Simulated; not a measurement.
Records of electronic-structure calculations.

### FeCO3 (Siderite): parallel and opposed starts

It takes space group R-3c (No. 167, trigonal). The conventional cell has a = 4.689 Å, b = 4.689 Å, c = 15.373 Å, α = 90.00°, β = 90.00°, γ = 120.00°. Nearest to Fe lie 6 O at 2.14 Å. Nearest to C lie 3 O at 1.29 Å. Nearest to O lie 1 C at 1.29 Å and 2 Fe at 2.14 Å. Farther neighbours and most contacts between anions are not listed.

- method: PBEsol with U = 4.5 eV on Fe d; plane-wave spin-polarised DFT, collinear, default PAW files, self-consistent single point (and 2 further levels or steps)
- program: unnamed code
- settings of one run: cutoff 420 eV, 8×8×8 k-mesh, Fermi-Dirac occupations, smearing width 0.05 eV, start orbitals atoms, PAW set soft 2
- cost: 4 runs, 70 min in all on 4 threads of Arm Neoverse V2, shared host (the runs of this entry)
- notes: In doubt: warnings of the run leave room for a lower electronic state (in some of the runs), so energies may not be the lowest and differences between runs may mislead. The program’s warnings: symmetry narrowed by occupation matrices. Functional: PBEsol with U = 4.5 eV on Fe d. The cell is a database entry; whether it is the phase that this substance takes at low temperature was not checked, so the results belong to this structure alone.
- lowest state found: antiferromagnetic (initial antiferro +−)
- largest site moment in that state: 3.48 μB
- net moment a cell in that state: 0 μB
- next state: ferromagnetic, 8.23 meV a magnetic atom higher

Of the runs that finished, the antiferromagnetic state from the start «antiferro +−» lies lowest, with moments up to 3.48 μB, 8.2 meV a magnetic atom below the next, a ferromagnetic state. The moments on Fe change by no more than 1 % between the orders, so they keep their size.

[Hosts, paths, dates, database ids (printed as entryN), source tags and the programs' standing remarks are cut or masked in the printed files.]

[Where a cell is said to come from a database of computed structures, the database is the Materials Project.]
